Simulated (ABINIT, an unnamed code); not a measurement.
# Li2O (Fm-3m): G0W0 with ABINIT, start to end, part 3 of 3

Wanted: ground state, empty states, screening and self-energy for Li2O (Fm-3m).

ABINIT 10.8.3.22 (patched build); LDA and many-body steps on it, plane waves. Known limits of the many-body steps: not at the basis limit; coarse k mesh.

So far. Step 4 (Empty states on the mesh, 4×4×4 mesh, 32 bands): On this mesh the gap is 4.840 eV. Step 5 (Screening, 4×4×4 mesh, 28 bands, screening to 119.7 eV): Local fields lower ε∞ by 8 %. On a Γ-centred mesh this coarse the value itself is usually too large, while a short band sum pulls it down.

### 6. Self-energy, 4×4×4 mesh, 28 bands, screening to 119.7 eV

The self-energy is evaluated for the states that the input lists, and the levels follow from it, in one-shot runs by the linearised quasiparticle equation.

This step: G0W0 on LDA, plane waves, norm-conserving pseudopotentials.

File run.abi:

```
acell 3*1.0 Angstrom
rprim 
  -0.000000000000 2.305000000000 2.305000000000
  2.305000000000 0.000000000000 2.305000000000
  2.305000000000 2.305000000000 -0.000000000000
ntypat 2
znucl 3 8
natom 3
typat 1 1 2
xred 
  0.250000000000 0.250000000000 0.250000000000
  0.750000000000 0.750000000000 0.750000000000
  0.000000000000 0.000000000000 0.000000000000
pp_dirpath "pseudos"
pseudos "Li.upf, O.upf"
ecut 36
ngkpt 4 4 4
nshiftk 1
shiftk 0 0 0
kptopt 1
chksymbreak 0
istwfk *1
occopt 1
irdwfk 1
optdriver 4
nband 28
gwcalctyp 0
ecutsigx 36
symsigma 1
nkptgw 2
kptgw 
  0.0000000000 0.0000000000 0.0000000000
  0.5000000000 0.5000000000 0.0000000000
bdgw 
  4 10
  5 9
ecuteps 4.4
irdscr 1
ppmodel 1
indata_prefix "in"
outdata_prefix "out"
tmpdata_prefix "tmp"
```

Run with:

```sh
abinit run.abi > log
```

Numbers of over 12 decimals in the logs are rounded to 6 here.

Log:

```text
.Version 10.8.3.22 of ABINIT. v10.8.2 released Aug 2026.

 Symmetries : space group Fm -3 m (#225); Bravais cF (face-center cubic)
[... echo of the input left out ...]
== DATASET  1 ==================================================================
-   mpi_nproc: 1, omp_nthreads: -1 (-1 if OMP is not activated)

--- !DatasetInfo
iteration_state: {dtset: 1, }
dimensions: {natom: 3, nkpt: 8, mband: 28, nsppol: 1, nspinor: 1, nspden: 1, mpw: 1724, }
cutoff_energies: {ecut:  36.0, pawecutdg:  -1.0, }
electrons: {nelect:   1.20000000E+01, charge:   0.00000000E+00, occopt:   1.00000000E+00, tsmear:   1.00000000E-02, }

 SIGMA: Calculation of the GW corrections

 Based on a program developped by R.W. Godby, V. Olevano, G. Onida, and L. Reining.
 Incorporated in ABINIT by V. Olevano, G.-M. Rignanese, and M. Torrent.
.Using double precision arithmetic ; gwpc =  8

[... cell and pseudopotentials left out ...]
--------------------------------------------------------------------------------

 ==== K-mesh for the wavefunctions ====
 Number of points in the irreducible wedge :     8
[... list of points left out ...]
 Together with 48 symmetry operations and time-reversal symmetry
 yields    64 points in the full Brillouin Zone.

 ==== Q-mesh for screening function ====
 Number of points in the irreducible wedge :     8
[... list of points left out ...]
 Together with 48 symmetry operations and time-reversal symmetry
 yields    64 points in the full Brillouin Zone.

 vcoul_init : cutoff-mode = AUXILIARY_FUNCTION
 q-points for optical limit:   1
     1)      0.000010    0.000020    0.000030
 setmesh: FFT mesh size selected  =    36x   36x   36
          total number of points  =        46656

 Number of electrons calculated from density =   12.0000; Expected =   12.0000
 average of density, n =  0.072601
 r_s =    1.4870
 omega_plasma =   25.9912 [eV]

 === KS Band Gaps ===
  >>>> For spin  1
   Minimum direct gap =   5.3066 [eV], located at k-point      :   0.0000  0.0000  0.0000
   Fundamental gap    =   4.8404 [eV], Top of valence bands at :   0.0000  0.0000  0.0000
                                       Bottom of conduction at :   0.5000  0.5000  0.0000
 SIGMA fundamental parameters:
 PLASMON POLE MODEL  1
 number of plane-waves for SigmaX                 1687
 number of plane-waves for SigmaC and W             65
 number of plane-waves for wavefunctions          1687
 number of bands                                    28
 number of independent spin polarizations            1
 number of spinorial components                      1
 number of k-points in IBZ                           8
 number of q-points in IBZ                           8
 number of symmetry operations                      48
 number of k-points in BZ                           64
 number of q-points in BZ                           64
 number of frequencies for dSigma/dE                 9
 frequency step for dSigma/dE [eV]                0.25
 number of omega for Sigma on real axis              0
 max omega for Sigma on real axis  [eV]           0.00
 zcut for avoiding poles [eV]                     0.10

 EPSILON^-1 parameters (SCR file):
 dimension of the eps^-1 matrix on file             65
 dimension of the eps^-1 matrix used                65
 number of plane-waves for wavefunctions          1687
 number of bands                                    28
 number of q-points in IBZ                           8
 number of frequencies                               2
 number of real frequencies                          1
 number of imag frequencies                          1

 matrix elements of self-energy operator (all in [eV])

 Perturbative Calculation

--- !SelfEnergy_ee
iteration_state: {dtset: 1, }
kpoint     : [   0.000,    0.000,    0.000, ]
spin       : 1
KS_gap     :    5.307
QP_gap     :    7.684
Delta_QP_KS:    2.378
data: !SigmaeeData |
     Band     E0 <VxcDFT>   SigX SigC(E0)      Z dSigC/dE  Sig(E)    E-E0       E
        4   0.575 -19.074 -24.686   4.356   0.791  -0.265 -20.067  -0.994  -0.418
        5   0.575 -19.074 -24.686   4.356   0.791  -0.265 -20.067  -0.994  -0.418
        6   0.575 -19.074 -24.686   4.356   0.791  -0.265 -20.067  -0.994  -0.418
        7   5.882 -10.964  -6.079  -3.251   0.848  -0.180  -9.580   1.384   7.266
        8  12.234  -9.780  -3.533  -3.662   0.857  -0.166  -7.563   2.217  14.451
        9  12.234  -9.780  -3.533  -3.662   0.857  -0.166  -7.563   2.217  14.451
       10  12.234  -9.780  -3.533  -3.662   0.857  -0.166  -7.563   2.217  14.451

--- !SelfEnergy_ee
iteration_state: {dtset: 1, }
kpoint     : [   0.500,    0.500,    0.000, ]
spin       : 1
KS_gap     :    6.272
QP_gap     :    8.875
Delta_QP_KS:    2.602
data: !SigmaeeData |
     Band     E0 <VxcDFT>   SigX SigC(E0)      Z dSigC/dE  Sig(E)    E-E0       E
        5  -0.856 -17.100 -22.866   4.247   0.789  -0.268 -18.298  -1.197  -2.054
        6  -0.856 -17.100 -22.866   4.247   0.789  -0.268 -18.298  -1.197  -2.054
        7   5.416  -8.711  -3.876  -3.200   0.859  -0.164  -7.306   1.405   6.821
        8  13.891 -12.976  -5.959  -4.068   0.814  -0.228 -10.575   2.401  16.292
        9  13.891 -12.976  -5.959  -4.068   0.814  -0.228 -10.575   2.401  16.292

== END DATASET(S) ==============================================================
================================================================================

 -outvars: echo values of variables after computation  --------
           etotal      0.0000000000E+00
            nband          28
             nkpt           8
          spgroup         225
 [... the other variables as echoed above ...]

 Calculation completed.
```

The job ended (1 MPI rank of Arm Neoverse V1, shared host).

Numbers from this step:

```
G0W0 gap on the points computed              : 7.239 eV
starting gap on the mesh                     : 4.840 eV
k of the valence top                         : 0, 0, 0
k of the conduction bottom                   : 0.5, 0.5, 0
Z at the valence top                         : 0.791
Z at the conduction bottom                   : 0.859
least direct G0W0 gap on the computed points : 7.684 eV
```

The gap on the mesh goes from 4.84 eV to 7.24 eV, a correction of +2.40 eV.

Limits: finite bands, cutoff and mesh; coarse k mesh. v1 is the top filled band, c1 the lowest empty one. The levels before and after the correction (eV, zero at the valence-band top of each column):

```tsv
	conduction bottom	valence top
Kohn-Sham	4.84	0.00
G0W0	7.24	0.00
```

```tsv
	level	energy (eV)
Kohn-Sham	Γ v3-v1	0.000
Kohn-Sham	Γ c1	5.306
Kohn-Sham	Γ c2-c4	11.659
Kohn-Sham	(0.5 0.5 0) v2-v1	-1.432
Kohn-Sham	(0.5 0.5 0) c1	4.840
Kohn-Sham	(0.5 0.5 0) c2-c3	13.316
G0W0	Γ v3-v1	0.000
G0W0	Γ c1	7.684
G0W0	Γ c2-c4	14.869
G0W0	(0.5 0.5 0) v2-v1	-1.636
G0W0	(0.5 0.5 0) c1	7.239
G0W0	(0.5 0.5 0) c2-c3	16.710
```

### 8. Outcome

| Quantity | Value |
| --- | --- |
| LDA gap | 4.84 eV, indirect |
| G0W0 gap on the mesh | 7.24 eV |
| GW settings | 4×4×4 mesh, 28 bands, screening to 119.7 eV, Godby-Needs plasmon pole |
| known limits | not at the basis limit; coarse k mesh |

**Reading.** G0W0 moves the gap on the mesh from 4.84 eV to 7.24 eV (+2.40 eV), with Z of 0.79 and 0.86 at the edges. Local fields lower the RPA ε∞ on this mesh from 3.07 to 2.83; a Γ-centred mesh this coarse tends to raise both, most where the direct gap is narrow, while a short band sum lowers them. Only 2 of the mesh's irreducible points were corrected, so a valley elsewhere could overtake. Bands and cutoff are finite, so the gap is not at the basis limit. The miss can reach some tenths of an eV and take either sign; the mesh is an error of its own. In the G0W0 run levels were corrected at 2 k points alone, so a gap called «on the mesh» is the least over those, and an edge elsewhere would be missed. The 4×4×4 mesh is coarse for this cell, which bears on the long-range parts of exchange and screening.

[Paths, hosts, dates, memory and timing lines, banners, echoed tables and standing remarks are left out of the program output.]

[Logs are printed without paths, hosts, clocks, repeated set-up lines and the standing remarks that a program may print on its own settings, such as how far it seeks lower states.]

[Runs of the session that timed out or met a known fault of the program may be left out.]

[Hosts, paths, dates, database ids (printed as entryN), source tags and the programs' standing remarks are cut or masked in the printed files.]

[G0W0 gaps are taken among the corrected bands and points alone; a level outside them can change the order at an edge.]

[Where the unnamed code stands beside ABINIT at settings called matched, ABINIT's density can come from a denser mesh and the files from another edition; pairs whose starting gaps differed by over 0.03 eV were left out, so agreement reads better than it is.]
